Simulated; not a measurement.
# Formation energy and levels of the self-interstitial C_i (6-fold void) in C (Fd-3m), part 2 of 2

Charge states of C_i (6-fold void) in C (Fd-3m), set against the band edges. Model: a cell of 54 host atoms with 1 C put in.

Place-levels on PBEsol runs: charge-transition levels and formation energies with image-charge correction and potential alignment at the atomic sites; PAW set soft_1.

So far. Step 6 (place-levels, PBEsol, cutoff 460): Under PBEsol the gap is 4.04 eV, (+1/0) 1.17, (0/−1) 3.40 eV; the stage before (PBEsol) gave a gap of 4.02 eV and levels within 0.02 eV of these.

## Step 7: Placing the levels, PBEsol, cutoff 600

Input file qm1_M1.s3/input.yaml:

```yaml
crystal:
  checkpoint: "../qm1_M1.relax.run"
  host: checkpoint
total_charge: -1
basis:
  ecutwfc: 600
  xc_grid: 2
hamiltonian:
  xc: pbesol
  pseudopotentials: { kind: paw, paw: { folder: soft_1 }, xc_functional: pbe }
kpoints:
  mp_grid: { grid: [2, 2, 2], shift: [0.5, 0.5, 0.5] }
magnetization:
  spin_polarized: true
  initial_magnetization: 1
  spin_locking: { lock_magnetization: hard }
scf:
  occupations: { method: fixed }
  max_iter: 60
output:
  forces: true
  eigenvalues: true
  charged_corrections:
    epsilon: 5.87
    static_epsilon: 5.87
    defect_position: [0.708333, 0.208333, 0.208333]
checkpoint:
  write: "../qm1_M1.s3.run"
  compress: false
  write_wavefunctions: false
  write_every: 100000
```

The job ended after 42 s (4 threads of Intel Xeon Platinum 8375C at 2.90GHz (Ice Lake), shared host; peak memory 2.1 GiB).

Input file levels.s3.yaml:

```yaml
host:
  run: host.s3.run
  levels_from: { run: edges.s3.run }
states: [qm1_M1.s3.run, q0.s3.run, qp1_M1.s3.run, q0_M2.s3.run]
geometry_from:
  qm1_M1.s3.run: qm1_M1.relax.run
  q0.s3.run: q0.relax.run
  qp1_M1.s3.run: qp1_M1.relax.run
  q0_M2.s3.run: q0_M2.relax.run
  host.s3.run: host.relax.run
```

Command:

```
$ dft place-levels levels.s3.yaml -- --threads 4 --pin off --max-ram 15073MiB
```

Numbers of over 12 decimals in the logs are rounded to 6 here.

Log:

```text
(+1/0) 1.166 eV above the valence edge, 2.870 eV under the conduction edge
(0/-1) 3.403 eV above the valence edge, 0.633 eV under the conduction edge
[...]
[... the lines on each state left out ...]
```

It took 0.27 s on 4 threads.

Under PBEsol the gap is 4.04 eV, (+1/0) 1.17, (0/−1) 3.40 eV; the stage before (PBEsol) gave a gap of 4.04 eV and levels within 0.00 eV of these.

## Step 8: Placing the levels, PBEsol, cutoff 700

qm1_M1.s4/input.yaml, as its differences from qm1_M1.s3/input.yaml of step 7:

```diff
@@ -5,3 +5,3 @@
 basis:
-  ecutwfc: 600
+  ecutwfc: 700
   xc_grid: 2
@@ -27,3 +27,3 @@
 checkpoint:
-  write: "../qm1_M1.s3.run"
+  write: "../qm1_M1.s4.run"
   compress: false
```

Elapsed: 32 s, on 4 threads; peak memory 2.5 GiB.

Input file levels.s4.yaml:

```yaml
host:
  run: host.s4.run
states: [qm1_M1.s4.run, q0.s4.run, qp1_M1.s4.run, q0_M2.s4.run]
geometry_from:
  qm1_M1.s4.run: qm1_M1.relax.run
  q0.s4.run: q0.relax.run
  qp1_M1.s4.run: qp1_M1.relax.run
  q0_M2.s4.run: q0_M2.relax.run
  host.s4.run: host.relax.run
```

Command:

```
$ dft place-levels levels.s4.yaml -- --threads 4 --pin off --max-ram 15073MiB
```

Log:

```text
(+1/0) 1.165 eV above the valence edge, 2.871 eV under the conduction edge
(0/-1) 3.403 eV above the valence edge, 0.633 eV under the conduction edge
  edges by pbesol, gap 4.036 eV; the host is sampled to repeats of 15.08 Å
[... the lines on each state left out ...]
```

Run time: 0.22 s. Hardware: 4 threads.

Under PBEsol the gap is 4.04 eV, (+1/0) 1.17, (0/−1) 3.40 eV; the stage before (PBEsol) gave a gap of 4.04 eV and levels within 0.00 eV of these.

## Step 9: Placing the levels, PBEsol, cutoff 800

qm1_M1.s5/input.yaml, as its differences from qm1_M1.s4/input.yaml of step 8:

```diff
@@ -5,3 +5,3 @@
 basis:
-  ecutwfc: 700
+  ecutwfc: 800
   xc_grid: 2
@@ -27,3 +27,3 @@
 checkpoint:
-  write: "../qm1_M1.s4.run"
+  write: "../qm1_M1.s5.run"
   compress: false
```

Wall time 39 s (4 threads); peak memory 2.9 GiB; 2.5 min of CPU time.

Input file levels.s5.yaml:

```yaml
host:
  run: host.s5.run
states: [qm1_M1.s5.run, q0.s5.run, qp1_M1.s5.run, q0_M2.s5.run]
geometry_from:
  qm1_M1.s5.run: qm1_M1.relax.run
  q0.s5.run: q0.relax.run
  qp1_M1.s5.run: qp1_M1.relax.run
  q0_M2.s5.run: q0_M2.relax.run
  host.s5.run: host.relax.run
```

Command:

```
$ dft place-levels levels.s5.yaml -- --threads 4 --pin off --max-ram 15073MiB
```

Log:

```text
(+1/0) 1.165 eV above the valence edge, 2.870 eV under the conduction edge
(0/-1) 3.403 eV above the valence edge, 0.633 eV under the conduction edge
  edges by pbesol, gap 4.036 eV; the host is sampled to repeats of 15.08 Å
[... the lines on each state left out ...]
```

Run time: 0.2 s. Hardware: 4 threads.

Under PBEsol the gap is 4.04 eV, (+1/0) 1.17, (0/−1) 3.40 eV; the stage before (PBEsol) gave a gap of 4.04 eV and levels within 0.00 eV of these.

## Step 10: Side by side

Levels between neighbouring charges, in eV above each run's own valence top:

|  | gap (eV) | (+1/0) | (0/−1) | CPU time a state at this stage (restarts are quicker than cold starts) |
| --- | --- | --- | --- | --- |
| PBEsol, 2×2×2 shifted mesh | 4.03 | 1.16 | 3.40 | 49 s |
| cutoff 250 eV | 4.10 | 1.35 | 3.53 | 26 s |
| cutoff 300 eV | 4.02 | 1.18 | 3.41 | 32 s |
| cutoff 460 eV | 4.04 | 1.17 | 3.40 | 70 s |
| cutoff 600 eV | 4.04 | 1.17 | 3.40 | 1.9 min |
| cutoff 700 eV | 4.04 | 1.17 | 3.40 | 95 s |
| cutoff 800 eV | 4.04 | 1.17 | 3.40 | 2 min |

Cost of the single points in the series (mean over the states), on Intel Xeon Platinum 8375C at 2.90GHz (Ice Lake), shared host:

```csv
setting,threads,wall time,peak memory (GiB),SCF cycles,plane waves
cutoff 250 eV,4,6.8 s,0.83,10,2733
cutoff 300 eV,4,8.3 s,0.97,10,3527
cutoff 460 eV,4,19 s,1.5,10,6855
cutoff 600 eV,4,31 s,2.1,10,10081
cutoff 700 eV,4,25 s,2.5,10,12675
cutoff 800 eV,4,32 s,2.9,10,15593
```

## Step 11: Results

- gap of the host: 4.03 eV (PBEsol)
- level (plus 1/0): 1.16 eV above the valence top
- level (0/minus 1): 3.40 eV above the valence top
- lowest of the charges placed, just above the valence top (0.02 eV): +1
- lowest of the charges placed, just below the conduction bottom (0.02 eV): −1
- lowest formation energy at mid-gap of the charges run, elemental references: 12.25 eV

What this shows: Of the charges placed (−1, 0 and +1), the lowest changes at 1.16 eV (+1/0) and 3.40 eV (0/−1) above the valence top, in a gap of 4.03 eV. Charges above +1 and below −1 were not placed, so these runs say nothing of levels that involve them. States placed: +1 at 1 μB; 0 at 2 μB and 0 μB; −1 at 1 μB. Other spin states or structures, where not listed, weren't placed. Against the last setting (cutoff 800 eV) the levels differ by up to 0.18 eV at cutoff 250 eV, 0.02 eV at cutoff 300 eV, 0.00 eV at cutoff 460 eV, 0.00 eV at cutoff 600 eV, 0.00 eV at cutoff 700 eV; coarse members of the series are not the defect's levels. At charge −1, 0 and +1 the atom put in ends up to 0.9 Å from its starting place, so the name tells the start alone and the levels can join different sites. The program doubts the alignment of potentials for at least one state, a sign that the cell is small. Keep in mind: the images are only 7.5 Å apart; PBEsol makes the gap too small and tends to spread out bound carriers.

Comparison with the measured values:

```
                             quantity  measured           PBEsol
band gap (least gap of the host) (eV)       5.5  4.03 (-1.47 eV)
```

Measured values from arxiv:1902.02958 (2019).

How well it matches: The band gap is off by -1.47 eV: a clear miss. Local and semilocal functionals usually give gaps below the measured ones. Zero-point and thermal motion shift the measured gap.

[Logs are printed without paths, hosts, clocks, repeated set-up lines and the standing remarks that a program may print on its own settings, such as how far it seeks lower states.]

[Hosts, paths, dates, database ids (printed as entryN), source tags and the programs' standing remarks are cut or masked in the printed files.]

[Where a table of states has a column of steps, it counts the stored structures, which are thinned; the runs took as many ionic steps or more.]

[A defect's name tells the site on which it was built; relaxed atoms can leave that site.]

[For some hosts the program warned that the k-mesh of the response run may be too coarse for force constants and the static dielectric constant; such warnings are not shown here.]
